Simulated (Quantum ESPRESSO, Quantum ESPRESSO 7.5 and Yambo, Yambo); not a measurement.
# How the form of the self-energy moves the gap of NaYS2 (R-3m)

Wanted: the gap of NaYS2 (R-3m) under several approximations, with cost.

Program: Quantum ESPRESSO 7.5 and Yambo 5.3.0. Level of theory: LDA and many-body steps on it, plane waves. Results are calculated unless marked as measured.

## Step 1: The structure

It takes space group R-3m (No. 166, trigonal). The conventional cell has a = 3.960 Å, b = 3.960 Å, c = 19.867 Å, α = 90.00°, β = 90.00°, γ = 120.00°. Na has 6 S at 2.91 Å nearest. Nearest to Y lie 6 S at 2.74 Å. S has 3 Y at 2.74 Å and 3 Na at 2.91 Å nearest. Farther neighbours and most contacts between anions are not listed.

As a file:

```cif
data_structure
_symmetry_space_group_name_H-M 'P 1'
_symmetry_Int_Tables_number 1
_cell_length_a 7.0060
_cell_length_b 7.0060
_cell_length_c 7.0060
_cell_angle_alpha 32.836
_cell_angle_beta 32.836
_cell_angle_gamma 32.836
_cell_volume 89.95
loop_
_atom_site_label
_atom_site_type_symbol
_atom_site_fract_x
_atom_site_fract_y
_atom_site_fract_z
_atom_site_occupancy
Na1 Na 0.00000 0.00000 0.00000 1
Y2 Y 0.50000 0.50000 0.50000 1
S3 S 0.24260 0.24260 0.24260 1
S4 S 0.75740 0.75740 0.75740 1
```

The cell and positions come from the Crystallography Open Database and are kept as given unless a step says otherwise.

## Step 2: Empty states on the mesh, 4×4×4 mesh, 391 bands

This step: Quantum ESPRESSO 7.5; DFT, LDA, plane waves, norm-conserving pseudopotentials.

The sums over transitions need many empty states on a uniform mesh; this step solves for them.

Contents of pw.in:

```
&control
  calculation = 'nscf'
  prefix = 'x'
  outdir = 'o'
  pseudo_dir = 'pseudo'
/
&system
  ibrav = 0
  nat = 4
  ntyp = 3
  ecutwfc = 76.0
  nbnd = 391
  force_symmorphic = .true.
/
&electrons
  conv_thr = 1e-9
  electron_maxstep = 80
  diago_full_acc = .true.
  diago_thr_init = 5e-6
/
ATOMIC_SPECIES
  Na 22.99 Na.upf
  Y 88.906 Y.upf
  S 32.06 S.upf
CELL_PARAMETERS angstrom
  1.9802000000 1.1432690030 6.6223333333
  -1.9802000000 1.1432690030 6.6223333333
  -0.0000000000 -2.2865380061 6.6223333333
ATOMIC_POSITIONS crystal
  Na 0.0000000000 0.0000000000 0.0000000000
  Y 0.5000000000 0.5000000000 0.5000000000
  S 0.2426000000 0.2426000000 0.2426000000
  S 0.7574000000 0.7574000000 0.7574000000
K_POINTS automatic
  4 4 4 0 0 0
```

Launch:

```
$ OMP_NUM_THREADS=1 mpirun -n 4 pw.x -nk 4 -in pw.in > pw.out
```

The program printed:

```text
Program PWSCF v.7.5 starts

     This program is part of the open-source Quantum ESPRESSO suite
     for quantum simulation of materials; please cite
         "P. Giannozzi et al., J. Phys.:Condens. Matter 21 395502 (2009);
         "P. Giannozzi et al., J. Phys.:Condens. Matter 29 465901 (2017);
         "P. Giannozzi et al., J. Chem. Phys. 152 154105 (2020);
     in publications or presentations arising from this work. More details at

     Atomic positions and unit cell read from directory:
     o/x.save/

     Message from routine setup:
[...]
41.2137  41.7550  41.8339  42.2313  43.1700  43.5495  43.7349  44.1808
     [... 37 further rows ...]
   141.6941 142.0759 142.3564 142.3567 142.7276 142.7969 142.9512 143.0145
   143.4842 143.6736 144.5844 145.1657 145.2739 145.3268 145.8802

          k =-0.4423-0.2553 0.1763 (  6794 PWs)   bands (ev):

     [... further k-points ...]

     highest occupied, lowest unoccupied level (ev):     5.4987    7.6017

     XML data file, pseudopotentials, collected wavefunctions

=------------------------------------------------------------------------------=
   JOB DONE.
=------------------------------------------------------------------------------=
```

Wall time 4 min (4 MPI ranks of Arm Neoverse V1, shared host); peak memory 1.2 GiB; 16 min of CPU time.

Numbers from this step:

* gap: 2.103 eV
* k of the valence top: 0, 0, 0
* k of the conduction bottom: 0, -0.5, -0.5
* least direct gap: 2.926 eV
* k points computed: 13
* lowest point of the top converged band, above the valence top: 139.5628 eV

On this mesh the gap is 2.103 eV.

The density comes from a self-consistent run that is not shown.

## Step 3: Conversion and set-up

This step: Yambo 5.3.0; conversion and set-up on LDA, plane waves, norm-conserving pseudopotentials.

The states are converted to the many-body program's format and the q mesh is built.

Launch:

```
$ (cd o/x.save; p2y > p2y.log; mv SAVE ../..); yambo > setup.log
```

The program printed:

```text
 Yambo, version 5.3.0

 [02] CORE Variables Setup
 =========================

  [02.01] Unit cells
  ==================

  Cell kind             :  Unknown
  Atoms in the cell     :  Na  Y  S
  number of Na atoms    :  1
  number of Y  atoms    :  1
  number of S  atoms    :  2

  List of atomic masses
  Mass of Na    :  22.99000
  Mass of Y     :  88.90600
  Mass of S     :  32.06000

  List of atomic coordinates    : [cc]
  Na1       :  0.000000  0.000000  0.000000  order 1
  Y1       :   0.0000     -0.94486E-10   18.772      order 2
[...]
Q [ 1]         [rlu]:  0.000000  0.000000  0.000000
 Q [ 2]         [rlu]: -0.73332E-16 -0.73332E-16  0.25000
 Q [ 3]         [rlu]:  0.63513E-16  0.63513E-16 -0.50000
[...]
Q [ 8]         [rlu]:  0.250000  0.250000  0.250000
 Q [ 9]         [rlu]:  0.250000  0.250000  0.500000
 Q [10]         [rlu]:  0.250000  0.250000 -0.250000
 Q [11]         [rlu]:  0.250000  0.500000  0.500000
 Q [12]         [rlu]:  0.250000  0.500000  0.750000
 Q [13]         [rlu]: -0.500000 -0.500000 -0.500000

  [03.01] X indexes
  =================

   [03.01.01] Sigma indexes
   ========================

 [06] Game Over & Game summary
```

## Step 4: G0W0, Godby-Needs plasmon pole

G0W0 replaces the xc potential by the self-energy, built once from these orbitals. Only a window of levels is corrected, while the sums run over the empty bands that the input names.

This step: G0W0 on LDA, plane waves, norm-conserving pseudopotentials.

Contents of gw2.in:

```
HF_and_locXC
gw0
dyson
ppa
em1d
rim_cut
RandQpts= 1000000
RandGvec= 1 RL
EXXRLvcs= 76 Ry
VXCRLvcs= 304 Ry
Chimod= "HARTREE"
% BndsRnXp
 1 | 169 |
%
NGsBlkXp= 10 Ry
% LongDrXp
 1 | 1 | 1 |
%
% GbndRnge
 1 | 169 |
%
DysSolver= "n"
ExtendOut
PPAPntXp= 27.21138 eV
% QPkrange
 1 | 1 | 15 | 18 |
 7 | 7 | 15 | 18 |
%
```

Launch:

```
$ OMP_NUM_THREADS=1 mpirun -n 4 yambo -F gw2.in -J gw2 -C gw2 > gw2.log
```

The program printed:

```text
 Yambo, version 5.3.0

 [02] CORE Variables Setup
 =========================

  [... cell, symmetries and grids as in the set-up ...]

  [02.05] Energies & Occupations
  ==============================

  [X] === General ===
  [X] Electronic Temperature                        :  0.000000  0.000000 [eV K]
  [X] Bosonic    Temperature                        :  0.000000  0.000000 [eV K]
  [X] Finite Temperature mode                       : no
  [X] El. density                                   :  0.35574E+24 [cm-3]
  [X] Fermi Level                                   :  5.498658 [eV]

  [X] === Gaps and Widths ===
  [X] Conduction Band Min                           :  2.103043 [eV]
  [X] Valence Band Max                              :  0.000000 [eV]
  [X] Filled Bands                                  :  16
  [X] Empty Bands                                   :    17   391
  [X] Direct Gap                                    :  2.926303 [eV]
  [X] Direct Gap localized at k                     :   7
  [X] Indirect Gap                                  :  2.103043 [eV]
  [X] Indirect Gap between kpts                     :   1   7
  [X] Last valence band width                       :  1.088757 [eV]
  [X] 1st conduction band width                     :  1.632824 [eV]

 [03] Transferred momenta grid and indexing
 ==========================================

 IBZ Q-points                                      :  13
 BZ  Q-points                                      :   64

 K/Q-points units:
 rlu = crystal or reduced units; cc = cartesian coordinates; iku = interal k-units

 Q [ 1]         [rlu]:  0.000000  0.000000  0.000000
 Q [ 2]         [rlu]: -0.73332E-16 -0.73332E-16  0.25000
 Q [ 3]         [rlu]:  0.63513E-16  0.63513E-16 -0.50000
 Q [ 4]         [rlu]:  0.99201E-17  0.25000      0.25000
 Q [ 5]         [rlu]:  0.33560E-16  0.25000      0.50000
 Q [ 6]         [rlu]:  0.79771E-16  0.25000     -0.25000
 Q [ 7]         [rlu]:  0.35212E-16 -0.50000     -0.50000
 Q [ 8]         [rlu]:  0.250000  0.250000  0.250000
 Q [ 9]         [rlu]:  0.250000  0.250000  0.500000
 Q [10]         [rlu]:  0.250000  0.250000 -0.250000
 Q [11]         [rlu]:  0.250000  0.500000  0.500000
 Q [12]         [rlu]:  0.250000  0.500000  0.750000
 Q [13]         [rlu]: -0.500000 -0.500000 -0.500000

 [04] Coloumb potential Random Integration (RIM)
 ===============================================

  [04.01] RIM initialization
  ==========================

  * Diagonal components only detected *

  8 x (sBL volume)        :  0.051078 [a.u.]
  sBZ random points       :  1000000
  Points outside the sBZ  :   7998650
  RL volume               :  0.408623 [a.u.]
  Integrated volume       :  0.408692 [a.u.]

  [04.02] RIM integrals
  =====================

  Gamma point sphere radius             :  0.067302 [a.u.]
  Points outside the sphere             :   800696
  [Int_sBZ(q=0) 1/q^2]*(Vol_sBZ)^(-1/3) =:  7.424118
                                 should be <:  7.795600

  Summary of Coulomb integrals for non-metallic bands |Q|[au] RIM/Bare

  Q [1] 0.100000E-4 0.952347 * Q [8] 0.125519 0.775811
  Q [2] 0.245940 1.122747 * Q [13] 0.251038 0.932356
  Q [4] 0.256394 1.097684 * Q [9] 0.294525 1.039534
  Q [11] 0.320156 1.021307 * Q [6] 0.419771 1.041101
  Q [5] 0.438135 1.032970 * Q [10] 0.486512 1.029723
  Q [12] 0.489109 1.017239 * Q [3] 0.491879 1.027907
  Q [7] 0.512789 1.022438

 [WARNING] [Xp] User bands 1-169 break level degeneracy

 [05] Dipoles
 ============

  [05.01] Setup: observables and procedures
  =========================================

  [WARNING] [x,Vnl] slows the Dipoles computation. To neglect it rename the ns.kb_pp file

 [06] Dynamic Dielectric Matrix (PPA)
 ====================================

 [WR./gw2//ndb.pp]---------------------------------------------------------------
  Brillouin Zone Q/K grids (IBZ/BZ)                :   13   64   13   64
  RL vectors                                       :   8569 [WF]
  Coulomb cutoff potential                         : none
  Electronic Temperature                           :  0.000000 [K]
  Bosonic    Temperature                           :  0.000000 [K]
  PPA    diel. fun.  energies                      : Slater exchange(X)+Perdew & Wang(C)
  wavefunctions                                    : Slater exchange(X)+Perdew & Wang(C)
  Global Gauge                                     : length
  X matrix size                                    :   349
  X band range                                     :    1  169
  X e/h energy range                               : -1.000000 -1.000000 [eV]
  X Time ordering                                  : R
  X Hxc Kernel                                     : HARTREE
  X Drude frequency                                :  0.000000  0.000000
  X poles                                          :  100.0000 [o/o]
  RL vectors in the sum                            :   8569
  [r,Vnl] included                                 : yes
  Field direction                                  :  0.577350E-5  0.577350E-5  0.577350E-5
  BZ energy Double Grid                            : no
  BZ energy DbGd points                            : 0
  BZ Q point size factor                           : -1.000000
  X Optical Averaged directions                    : none

 [07] Local Exchange-Correlation + Non-Local Fock
 ================================================

 [VXC] Plane waves :   54279
 [EXS] Plane waves :   6821

 QP @ state[ 1 ] K range:  1  1
 QP @ state[ 1 ] b range:  15  18
 QP @ state[ 2 ] K range:   7   7
 QP @ state[ 2 ] b range:  15  18

 [xc] Functional : Slater exchange(X)+Perdew & Wang(C)
 [xc] LIBXC used to calculate xc functional
  PP Number of Atomic Species                      :  3
  NLCC RL compoments                               :   54279
  PP Number of Atomic Species                      :  3
  NLCC RL compoments                               :   54279

 [xc] E_xc :  -16.22414 [Ha]
      E_xc :  -32.44828 [Ry]

  Local XC kind (lXC) : Slater exchange(X)+Perdew & Wang(C)
  Non-Local XC kind (nlXC) : Hartree-Fock

  Corrections @ K [1] :  [eV]
 <15|nlXC|15> = -16.04910 -0.32091E-17 <15|lXC|15> = -13.09662 -0.37763E-15
 <16|nlXC|16> = -16.04920  0.19552E-16 <16|lXC|16> = -13.09662 -0.37763E-15
 <17|nlXC|17> = -6.518684 -0.58785E-18 <17|lXC|17> = -12.19443  0.18882E-15
 <18|nlXC|18> = -6.518391  0.24194E-17 <18|lXC|18> = -12.19443  0.94408E-16

  Corrections @ K [7] :  [eV]
 <15|nlXC|15> = -15.75959  0.82894E-17 <15|lXC|15> = -12.50452  0.94405E-16
 <16|nlXC|16> = -15.96193  0.10440E-16 <16|lXC|16> = -12.66574  0.18882E-15
 <17|nlXC|17> = -6.095018 -0.39296E-18 <17|lXC|17> = -10.77364  0.47204E-16
 <18|nlXC|18> = -6.390948 -0.11321E-18 <18|lXC|18> = -12.36021  0.18882E-15

 [08] Dyson equation: Newton solver
 ==================================

  [08.01] G0W0 (W PPA)
  ====================

  [  GW  ] Bands range     :    1  169
  [GW/PPA] G damping       :  0.100000 [eV]

  QP @ state[ 1 ] K range:  1  1
  QP @ state[ 1 ] b range:  15  18
  QP @ state[ 2 ] K range:   7   7
  QP @ state[ 2 ] b range:  15  18

   Sc/G bands                                       :    1  169
   Sc/G damping                                     :  0.100000 ev
   Sc bands terminator                              : no
   Sx RL components                                 :   6821

   QP @ state[ 1 ] K range                          :  1  1
   QP @ state[ 1 ] b range                          :  15  18
   QP @ state[ 2 ] K range                          :   7   7
   QP @ state[ 2 ] b range                          :  15  18
   GF energies kind                                 : Slater exchange(X)+Perdew & Wang(C)
   GF WF`s kind                                     : Slater exchange(X)+Perdew & Wang(C)
   Xs energies kind                                 : Slater exchange(X)+Perdew & Wang(C)
   Xs WF`s kind                                     : Slater exchange(X)+Perdew & Wang(C)

 [11] Game Over & Game summary
```

This step gave:

```
G0W0 gap on the points computed              : 3.825 eV
starting gap on the mesh                     : 2.103 eV
k of the valence top                         : 0, 0, 0
k of the conduction bottom                   : 0, -0.5, -0.5
least direct G0W0 gap on the computed points : 4.703 eV
Z at the valence top                         : 0.7822
Z at the conduction bottom                   : 0.8151
```

The gap on the mesh goes from 2.10 eV to 3.82 eV, a correction of +1.72 eV.

(Part 1 of 2 ends here.)

[Paths, hosts, dates, memory and timing lines, banners, echoed tables and standing remarks are left out of the program output.]

[Logs are printed without paths, hosts, clocks, repeated set-up lines and the standing remarks that a program may print on its own settings, such as how far it seeks lower states.]

[Runs of the session that timed out or met a known fault of the program may be left out.]

[Hosts, paths, dates, database ids (printed as entryN), source tags and the programs' standing remarks are cut or masked in the printed files.]
